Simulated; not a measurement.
# GaSb (F-43m): phonons and vibrational spectra, part 3 of 3

Task: relax GaSb (F-43m), then find its harmonic phonons.

DFT PBEsol, scalar-relativistic, plane waves, PAW; PAW set soft_1.

So far. Step 3 (Relaxing to small forces for the phonons): The forces vanish by symmetry and the pressure is 0.000 GPa, within the tolerances set. The cell now holds 28.53 Å³/atom. Step 4 (Zone-centre response): Before it was imposed, the acoustic sum rule was missed by 2.3e-4 eV/Å². Small misses are needed for a sound result but don't prove that mesh and cutoff are converged. The lowest optical mode is real, 218 cm⁻¹. The relaxed cell has a = 6.112 Å (conventional setting).

The database entry behind the starting cell differs from later determinations by our own check (about 0.4 % long), so it need not match the best structure at ambient conditions.

In doubt: the program warns that the response may not be converged on this k-mesh (step 5), which bears on dielectric and field responses.

### Step 5. The dispersion (continued)

Second derivatives of the energy by pair, one row for each kind of neighbour of each atom listed. Each entry sums the pair over the periodic images of the supercell that the q mesh stands for, and in a polar crystal it holds the long-range dipole part too. Force constants by pair, by row:

| atom | neighbour | distance (Å) | third of the trace (eV/Å²) | along the pair's line (eV/Å²) |
| --- | --- | --- | --- | --- |
| Ga1 | itself | 0 | 7.647 | – |
| Ga1 | Sb | 2.646 | -1.986 | -5.033 |
| Ga1 | Ga | 4.322 | 0.0446 | -0.2429 |
| Ga1 | Sb | 5.067 | 0.0166 | 0.0404 |
| Ga1 | Ga | 6.112 | -0.017 | -0.0227 |
| Ga1 | Sb | 6.66 | -0.0304 | 0.0542 |
| Ga1 | Ga | 7.485 | -0.0177 | -0.0391 |
| Sb2 | itself | 0 | 8.967 | – |
| Sb2 | Ga | 2.646 | -1.986 | -5.033 |
| Sb2 | Sb | 4.322 | -0.0693 | -0.3348 |
| Sb2 | Ga | 5.067 | 0.0166 | 0.0404 |
| Sb2 | Sb | 6.112 | -0.011 | -0.0074 |
| Sb2 | Ga | 6.66 | -0.0304 | 0.0542 |
| Sb2 | Sb | 7.485 | -0.008 | -0.0125 |

Harmonic thermodynamic functions per atom, from the density of states. Interpolated from a 4×4×4 q mesh. Thermodynamic functions, by row:

| T (K) | F_vib (meV/atom) | S (J/mol-atom/K) | C_V (J/mol-atom/K) |
| --- | --- | --- | --- |
| 0 | 26.47 | 0 | 0 |
| 50 | 25.34 | 6.226 | 9.479 |
| 100 | 19.67 | 15.51 | 17.36 |
| 200 | -4.23 | 29.58 | 22.5 |
| 300 | -40.05 | 39 | 23.8 |
| 400 | -84.22 | 45.92 | 24.29 |
| 500 | -134.7 | 51.37 | 24.52 |
| 600 | -190.4 | 55.85 | 24.65 |
| 700 | -250.3 | 59.66 | 24.73 |
| 800 | -313.9 | 62.96 | 24.77 |
| 900 | -380.6 | 65.88 | 24.81 |
| 1000 | -450.3 | 68.5 | 24.84 |

Harmonic mean-square displacement, third of the trace. Interpolated from a 4×4×4 q mesh. Mean square displacements, by row:

| T (K) | Ga1 U_eq (Å²) | Sb2 U_eq (Å²) |
| --- | --- | --- |
| 0 | 0.00213 | 0.00157 |
| 100 | 0.00469 | 0.00388 |
| 300 | 0.01268 | 0.0108 |
| 600 | 0.02507 | 0.02144 |

Symmetry leaves 8 wavevectors to solve. The lowest mode among them, the acoustic zeros apart, lies at q = (0, 0, 0.25) and is real, 36.6 cm⁻¹.

### Step 6. Isotope substitution, element Ga, natural mass 69.723 amu

An isotope changes the mass and not the force constants, so no new electronic calculation is needed; the shifts show which modes move this element.

The same force constants with the mass of Ga changed from 69.723 to 70.925 u (phonopy, no LO-TO term). Both lists are sorted by frequency; levels can cross, so a row need not hold one and the same mode. Modes under 3 cm⁻¹ are left out. Isotope shifts, by row:

| q | rank | natural mass (cm⁻¹) | changed mass (cm⁻¹) |
| --- | --- | --- | --- |
| 0 0 0 | 4 | 218.2 | 217 |
| 0 0 0 | 5 | 218.2 | 217 |
| 0 0 0 | 6 | 218.2 | 217 |
| 0 0 0.25 | 1 | 36.61 | 36.49 |
| 0 0 0.25 | 2 | 36.61 | 36.49 |
| 0 0 0.25 | 3 | 97.41 | 97.15 |
| 0 0 0.25 | 4 | 214.5 | 213.3 |
| 0 0 0.25 | 5 | 214.5 | 213.3 |
| 0 0 0.25 | 6 | 217.7 | 216.5 |
| 0 0 -0.5 | 1 | 41.76 | 41.63 |
| 0 0 -0.5 | 2 | 41.76 | 41.63 |
| 0 0 -0.5 | 3 | 150.2 | 150.1 |
| 0 0 -0.5 | 4 | 196.4 | 194.9 |
| 0 0 -0.5 | 5 | 213.1 | 212 |
| 0 0 -0.5 | 6 | 213.1 | 212 |
| 0 0.25 0.25 | 1 | 49.08 | 48.91 |
| 0 0.25 0.25 | 2 | 49.08 | 48.91 |
| 0 0.25 0.25 | 3 | 99.34 | 99.08 |
| 0 0.25 0.25 | 4 | 206.8 | 205.7 |
| 0 0.25 0.25 | 5 | 206.8 | 205.7 |
| 0 0.25 0.25 | 6 | 221.6 | 220.2 |

A mode of this element alone would shift by -0.85 %. The highest zone-centre frequency without the field goes from 218.2 to 217.0 cm⁻¹ (-0.5 %). The product of the frequency ratios over all optical modes at Γ is 0.984; the product rule, (m/m′)^(3k/2) (M′/M)^(3/2) with k = 1 such atoms and M the mass of the cell, gives 0.984.

### Step 7. Isotope substitution, element Sb, natural mass 121.76 amu

The same for Sb, from 121.76 to 122.90 u.

The same force constants with the mass of Sb changed from 121.760 to 122.904 u (phonopy, no LO-TO term). Both lists are sorted by frequency; levels can cross, so a row need not hold one and the same mode. Modes under 3 cm⁻¹ are left out. Isotope shifts, by row:

| q | rank | natural mass (cm⁻¹) | changed mass (cm⁻¹) |
| --- | --- | --- | --- |
| 0 0 0 | 4 | 218.2 | 217.8 |
| 0 0 0 | 5 | 218.2 | 217.8 |
| 0 0 0 | 6 | 218.2 | 217.8 |
| 0 0 0.25 | 1 | 36.61 | 36.5 |
| 0 0 0.25 | 2 | 36.61 | 36.5 |
| 0 0 0.25 | 3 | 97.41 | 97.1 |
| 0 0 0.25 | 4 | 214.5 | 214.1 |
| 0 0 0.25 | 5 | 214.5 | 214.1 |
| 0 0 0.25 | 6 | 217.7 | 217.4 |
| 0 0 -0.5 | 1 | 41.76 | 41.64 |
| 0 0 -0.5 | 2 | 41.76 | 41.64 |
| 0 0 -0.5 | 3 | 150.2 | 149.6 |
| 0 0 -0.5 | 4 | 196.4 | 196.3 |
| 0 0 -0.5 | 5 | 213.1 | 212.8 |
| 0 0 -0.5 | 6 | 213.1 | 212.8 |
| 0 0.25 0.25 | 1 | 49.08 | 48.94 |
| 0 0.25 0.25 | 2 | 49.08 | 48.94 |
| 0 0.25 0.25 | 3 | 99.34 | 99.01 |
| 0 0.25 0.25 | 4 | 206.8 | 206.4 |
| 0 0.25 0.25 | 5 | 206.8 | 206.4 |
| 0 0.25 0.25 | 6 | 221.6 | 221.3 |

A mode of this element alone would shift by -0.47 %. The highest zone-centre frequency without the field goes from 218.2 to 217.8 cm⁻¹ (-0.2 %). The product of the frequency ratios over all optical modes at Γ is 0.995; the product rule, (m/m′)^(3k/2) (M′/M)^(3/2) with k = 1 such atoms and M the mass of the cell, gives 0.995.

### Step 8. Summary of results

| Item | Value |
| --- | --- |
| space group after relaxation (within 0.01 Å) | F-43m |
| volume per atom | 28.5 Å³ |
| electronic character | no gap on this mesh |
| highest optical mode at the zone centre (no LO-TO term) | 218 cm⁻¹ |
| lowest optical zone-centre mode | 218 cm⁻¹ |
| lowest mode on the q mesh (acoustic modes at Γ apart) | 36.6 cm⁻¹ |
| highest frequency on the path or at a solved wavevector | 224 cm⁻¹ |
| zero-point energy per atom | 26.5 meV |
| heat capacity at 300 K | 23.8 J/(mol atoms K) |
| vibrational entropy at 300 K | 39.0 J/(mol atoms K) |
| Debye temperature (second moment) | 293 K |
| imaginary modes on the 4×4×4 q mesh | none |

**Reading.** The structure is a minimum as far as tested: no mode is imaginary at the 8 irreducible wavevectors of the 4×4×4 mesh, and the softest away from the acoustic zeros lies at 37 cm⁻¹. Without the field, the optical modes at Γ form one degenerate level at 218 cm⁻¹. On the path and the mesh, the widest gap between branches runs from 156 to 177 cm⁻¹. Where the functional closes the gap at Γ, the partly filled states at that one point of a Γ-centred mesh soften the zone-centre modes by up to a few per cent. With no gap, or one that is small against the smearing, the frequencies hang on the k mesh and the smearing, most of all near Kohn anomalies. The program warns that the interpolation holds no quadrupole term, so branches close to Γ can be off in this crystal. In at least one run the field response is not settled by the k meshes in reach, so its dielectric tensor, Born charges and longitudinal modes are rough. A semilocal functional can close a gap that the real compound would have, so the metallic treatment may be an artefact of the level. Spin-orbit coupling is left out, which can matter for the heavy elements here. The PAW files were made for PBE and serve the other functionals too. These are harmonic frequencies at zero temperature: anharmonic shifts, linewidths and thermal expansion are left out.

Measured cost of this study's runs, whether or not they are used above (PBEsol, GaSb, 2 atoms, cutoff 420 eV), all on 4 threads of Arm Neoverse V1, shared host:

| run | k-mesh | q-mesh | runs | wall time |
| --- | --- | --- | --- | --- |
| SCF | 6×6×6 | – | 1 | 0.7 s |
| cell relaxation | 12×12×12 | – | 2 | 6.7 to 7.8 s each |
| DFPT phonons | 12×12×12 | – | 1 | 14 s |
| DFPT phonons | 12×12×12 | 4×4×4 | 3 | 6.4 to 7.9 min each |
| SCF | 12×12×12 | – | 2 | 1.9 s each |

[Hosts, paths, dates, database ids (printed as entryN), source tags and the programs' standing remarks are cut or masked in the printed files.]
